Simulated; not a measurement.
## EuAl2Ge2: parallel and opposed starts

Wanted: the moments of EuAl2Ge2 and the energy of each order that was tried.

Program: an electronic-structure code. Level of theory: PBE with U = 6 eV on Eu f; plane-wave spin-polarised DFT, collinear, default PAW files, self-consistent single point. Results are calculated unless marked as measured.

**What experiment says.**

“Anisotropic magnetism and electronic structure of trigonal EuAl2Ge2 single crystals” (2023, arxiv:2301.09613) reports for EuAl2Ge2, trigonal CaAl2Si2-type, by isothermal magnetization (flux-grown single crystal, 2 K): moment (saturation moment per Eu) 7 ± 0.5 μB [field-saturated moment from magnetization, not the zero-field ordered moment].

Most raw output is cut from this account.

## (1) Set-up

It takes space group P-3m1 (No. 164, trigonal). The conventional cell has a = 4.214 Å, b = 4.214 Å, c = 7.320 Å, α = 90.00°, β = 90.00°, γ = 120.00°. Nearest to Eu lie 6 Ge at 3.13 Å. Nearest to Al lie 4 Ge at 2.53 to 2.71 Å. Ge has 4 Al at 2.53 to 2.71 Å and 3 Eu at 3.13 Å nearest. Farther neighbours are not listed.

Coordinates:

```cif
data_structure
_symmetry_space_group_name_H-M 'P 1'
_symmetry_Int_Tables_number 1
_cell_length_a 4.2140
_cell_length_b 4.2140
_cell_length_c 7.3200
_cell_angle_alpha 90.000
_cell_angle_beta 90.000
_cell_angle_gamma 120.000
_cell_volume 112.57
loop_
_atom_site_label
_atom_site_type_symbol
_atom_site_fract_x
_atom_site_fract_y
_atom_site_fract_z
_atom_site_occupancy
Eu1 Eu 0.00000 0.00000 0.00000 1
Al2 Al 0.33333 0.66667 0.63830 1
Al3 Al 0.66667 0.33333 0.36170 1
Ge4 Ge 0.33333 0.66667 0.26840 1
Ge5 Ge 0.66667 0.33333 0.73160 1
```

## (2) Run 1 (ferro +)

The density is converged from the given moments; the state reached depends on that start.

All moments start parallel, the simplest order.

input.yaml reads:

```yaml
crystal:
  lattice:
    - [4.214, 0.0, 0.0]
    - [-2.107, 3.6494310515, 0.0]
    - [0.0, 0.0, 7.32]
  atoms:
    - { symbol: Eu, position: [0.0, 0.0, 0.0], spin: 7.0 }
    - { symbol: Al, position: [0.3333333333, 0.6666666667, 0.6383] }
    - { symbol: Al, position: [0.6666666667, 0.3333333333, 0.3617] }
    - { symbol: Ge, position: [0.3333333333, 0.6666666667, 0.2684] }
    - { symbol: Ge, position: [0.6666666667, 0.3333333333, 0.7316] }
magnetization:
  spin_polarized: true
kpoints:
  mp_grid: { grid: [10, 10, 6] }
hamiltonian:
  xc: pbe
  hubbard: { sites: [{ species: Eu, l: f, u_eff: 6.0 }] }
scf:
  occupations: { method: fermi_dirac, width: 0.05 }
  lower_state_search: "off"
checkpoint:
  write: ground.run
  compress: false
  write_wavefunctions: false
  write_every: 100000
output:
  write_density: true
  write_potential: true
  elf: true
  volumetric_format: npy
```

Command:

```bash
$ dft run input.yaml --threads 4 --pin off --max-ram 8192MiB --backend cpu --events-out ev --progress --plain --runs-dir out
```

The job ended after 20 s (4 threads of Arm Neoverse V1, shared host; peak memory 0.83 GiB).

Site moment by atom:

```csv
atom,site moment (μB)
Eu1,6.90
Al2,-0.01
Al3,-0.01
Ge4,-0.02
Ge5,-0.02
```

The run ends ferromagnetic, with moments up to 6.90 μB.

Spin density in the ac plane at fractional y = 0.333, with atoms of Al and Ge within 0.2 Å of it.

Values in units of 1e-2 e/Å³, 24 rows by 14 columns, each cell a mean:
```
 1.9  2.8  3.5  3.0  2.0  1.3  0.8  0.5  0.4  0.3  0.3  0.5  0.7  1.1
 1.4  2.0  2.3  2.1  1.5  1.0  0.6  0.3  0.1  0.0  0.1  0.2  0.5  0.9
 0.9  1.1  1.3  1.2  1.0  0.6  0.3 -0.1 -0.4 -0.6 -0.5 -0.2  0.2  0.5
 0.5  0.7  0.8  0.8  0.6  0.3  0.0 -0.5 -0.8 -1.0 -0.9 -0.6 -0.1  0.2
 0.3  0.4  0.5  0.5  0.3  0.1 -0.3 -0.7 -0.7 -0.6 -0.7 -0.7 -0.4  0.0
 0.1  0.2  0.3  0.3  0.1 -0.1 -0.4 -0.5 -0.1  0.4  0.1 -0.5 -0.5 -0.2
-0.1  0.1  0.2  0.1  0.0 -0.2 -0.4 -0.3  0.0  0.4  0.1 -0.3 -0.4 -0.3
-0.1  0.0  0.1  0.0 -0.1 -0.2 -0.3 -0.3 -0.1 -0.1 -0.1 -0.2 -0.3 -0.3
-0.1  0.0  0.0  0.0 -0.1 -0.2 -0.3 -0.2 -0.2 -0.1 -0.1 -0.2 -0.3 -0.2
-0.1  0.0  0.0  0.0 -0.1 -0.1 -0.2 -0.2 -0.2 -0.2 -0.2 -0.2 -0.2 -0.2
-0.1  0.0  0.0  0.0  0.0 -0.1 -0.1 -0.1 -0.1 -0.1 -0.1 -0.1 -0.1 -0.1
 0.0  0.0  0.0  0.0  0.0 -0.1 -0.1 -0.1 -0.1 -0.1 -0.1 -0.1 -0.1 -0.1
-0.1  0.0  0.0  0.0 -0.1 -0.1 -0.1 -0.1  0.0  0.0  0.0  0.0 -0.1 -0.1
-0.1 -0.1  0.0 -0.1 -0.1 -0.1 -0.1 -0.1  0.0  0.0  0.0  0.0 -0.1 -0.1
-0.1 -0.1  0.0 -0.1 -0.1 -0.2 -0.2 -0.1  0.0  0.0  0.0 -0.1 -0.2 -0.2
-0.1 -0.1  0.0  0.0 -0.1 -0.2 -0.3 -0.2 -0.1  0.0  0.0 -0.1 -0.2 -0.2
-0.1  0.0  0.0  0.0 -0.1 -0.2 -0.2 -0.2 -0.1  0.0 -0.1 -0.2 -0.2 -0.2
 0.0  0.1  0.1  0.1  0.0 -0.1 -0.1 -0.1 -0.1  0.0  0.0 -0.1 -0.1 -0.1
 0.2  0.2  0.3  0.3  0.2  0.1  0.1  0.0  0.1  0.1  0.1  0.1  0.1  0.1
 0.4  0.5  0.6  0.5  0.4  0.3  0.3  0.2  0.2  0.2  0.2  0.2  0.3  0.3
 0.8  0.9  1.1  1.0  0.8  0.6  0.5  0.4  0.4  0.4  0.4  0.4  0.5  0.6
 1.2  1.6  1.8  1.7  1.3  0.9  0.7  0.5  0.5  0.5  0.5  0.5  0.6  0.8
 1.8  2.6  3.2  2.8  1.9  1.2  0.9  0.6  0.5  0.5  0.5  0.6  0.8  1.1
 2.1  3.2  4.0  3.4  2.3  1.4  0.9  0.6  0.5  0.5  0.5  0.6  0.8  1.2
```
Columns run along a (4.2 Å), rows up along c (7.3 Å). Atoms in or near the plane, at fractional coordinates: Al at (0.67, 0.36), Ge at (0.67, 0.73).

Valence density in the ac plane at fractional y = 0.333, with atoms of Al and Ge within 0.2 Å of it. It is the smooth field of the valence electrons, not physical close to the nuclei.

Ten steps, logarithmic in the rise over the least value, from '0' (0 e/Å³) to '9' (37 e/Å³), each cell a mean:
```
00000000000000
00000000000000
00000000111000
00000001222110
00000012465310
00000113798421
00000114798521
00000112576311
00000011232110
00000001111100
00000000111000
00000000000000
00000000000000
00000000000000
00000000000000
00000000000000
00000000000000
00000000000000
00000000000000
00000000000000
00000000000000
00000000000000
00000000000000
00100000000000
```
Columns run along a (4.2 Å), rows up along c (7.3 Å). Atoms in or near the plane, at fractional coordinates: Al at (0.67, 0.36), Ge at (0.67, 0.73).

ELF in the ac plane at fractional y = 0.333, with atoms of Al and Ge within 0.2 Å of it. It is the smooth field of the valence electrons, not physical close to the nuclei.

Ten even steps from '_' (0.02) to '@' (0.75), each cell a mean:
```
..::::::..__..--++****==..__
__......__..--**%%@@%%##==..
..______..--**%%%%%%%%%%##==
--......::**####**++++**##**
**==::--++####++--..::==**%%
%%**==++##%%**--______::++##
%%##++**%%%%**--______::++%%
%%##++**%%%%**==::__..--**%%
##**==++##%%##++==--==++**%%
++==--==++**####******######
==--::--==++**%%%%@@%%%%##++
----::----==++##@@@@@@%%**==
==--------==++************++
++======++****--..____::++**
##**++++**####::__::....**%%
%%##****##@@@@==__::..::%%@@
%%##**##%%@@@@**::__..++@@@@
%%##**##%%@@@@%%++::==##@@@@
####****########**++++**####
++++==++++++++++========++++
::::::::::::::::::::::::::::
............................
....::::..______......______
..::--::..____..::--::..____
```
Columns run along a (4.2 Å), rows up along c (7.3 Å). Atoms in or near the plane, at fractional coordinates: Al at (0.67, 0.36), Ge at (0.67, 0.73).

## (3) Order 2, typed as antiferro q=(0,1/2,0) +−

Wavevectors q are in fractions of the reciprocal vectors of the first cell as typed.

Opposed moments come next; the k mesh has the same density, so that energies compare.

This order needs a doubled cell of 10 atoms.

input.yaml, the sections that differ from step 2:

```yaml
crystal:
  lattice:
    - [4.214, 0.0, 0.0]
    - [-4.214, 7.298862103, 0.0]
    - [0.0, 0.0, 7.32]
  atoms:
    - { symbol: Eu, position: [0.0, 0.0, 0.0], spin: 7.0 }
    - { symbol: Eu, position: [0.0, 0.5, 0.0], spin: -7.0 }
    - { symbol: Al, position: [0.3333333333, 0.3333333334, 0.6383] }
    - { symbol: Al, position: [0.3333333333, 0.8333333333, 0.6383] }
    - { symbol: Al, position: [0.6666666667, 0.1666666666, 0.3617] }
    - { symbol: Al, position: [0.6666666667, 0.6666666666, 0.3617] }
    - { symbol: Ge, position: [0.3333333333, 0.3333333334, 0.2684] }
    - { symbol: Ge, position: [0.3333333333, 0.8333333333, 0.2684] }
    - { symbol: Ge, position: [0.6666666667, 0.1666666666, 0.7316] }
    - { symbol: Ge, position: [0.6666666667, 0.6666666666, 0.7316] }
kpoints:
  mp_grid: { grid: [10, 5, 6] }
# magnetization, hamiltonian, scf, checkpoint: as in step 2
# output: removed
```

The job ended after 82 s (4 threads; peak memory 2.7 GiB; 5.4 min of CPU time).

Site moment by atom:

```csv
atom,site moment (μB)
Eu1,6.90
Eu2,-6.90
Al3,0.00
Al4,0.00
Al5,0.00
Al6,0.00
Ge7,0.00
Ge8,0.00
Ge9,0.00
Ge10,0.00
```

The run ends antiferromagnetic, with moments up to 6.90 μB, 0.560 meV an atom above the first run in free energy.

## (4) The states side by side

Lowest of the starts tried; no proof of the ground state. Ranking, by row:

```csv
typed order,final state,order kept,energy over the lowest (meV an atom),energy (meV a magnetic atom),largest moment (μB),net moment (μB a cell),atoms
ferro +,ferromagnetic,yes,0,0,6.895,7.023,5
"antiferro q=(0,1/2,0) +-",antiferromagnetic,yes,0.56,2.802,6.898,0,10
```

## (5) Results

```json
{"lowest state found": "ferromagnetic (typed ferro +)", "largest site moment in that state": "6.90 μB", "net moment a cell in that state": "7.02 μB", "next state": "antiferromagnetic, 2.80 meV a magnetic atom higher"}
```

**Reading.** Of the runs that finished, the ferromagnetic state from the start «ferro +» lies lowest, with moments up to 6.90 μB, 2.8 meV a magnetic atom below the next, an antiferromagnetic state. The moments on Eu change by no more than 1 % between the orders, so they keep their size. A coupling run on the lowest state with moments reads a negative rotation (-3.5 meV a cell at q = (0.00, 0.00, -0.50) of its cell, a point of a coarse mesh), so another order, collinear or not, may lie lower; for orders in the ranking the self-consistent energies outweigh this reading.

**Limits.** Only free energies at a smearing of 0.05 eV are compared; with states at the Fermi level the differences shift at zero width. Only 2 distinct collinear end states were compared; further patterns, canted and longer-period orders are not in the ranking. Computed site moments are spin alone, and a bulk measurement is set against the net moment of the parallel state; measured ones hold the orbital part as well. The cell is a database entry; whether it is the phase that this substance takes at low temperature was not checked, so the results belong to this structure alone. The program's own search for lower states was off in the run that this rests on. The 4f shell is half filled, so it carries no orbital moment to first order.

Calculation against experiment:

| quantity | measured | PBE with U = 6 eV on Eu f |
| --- | --- | --- |
| moment (net of the parallel state, a Eu) (μB) | 7 | 7.02 (+0.3 %) |

Measured values from arxiv:2301.09613 (2023).

**Verdict.** The moment is off by +0.3 %. No cell relaxation is part of this session.

[Logs and program files are shortened in this print: banners, set-up blocks, solver, clock and traceback lines can be left out without a mark of their own.]

[Logs are printed without paths, hosts, clocks, repeated set-up lines and the standing remarks that a program may print on its own settings, such as how far it seeks lower states.]

[Hosts, paths, dates, database ids (printed as entryN), source tags and the programs' standing remarks are cut or masked in the printed files.]

[Where a cell is said to come from a database of computed structures, the database is the Materials Project.]
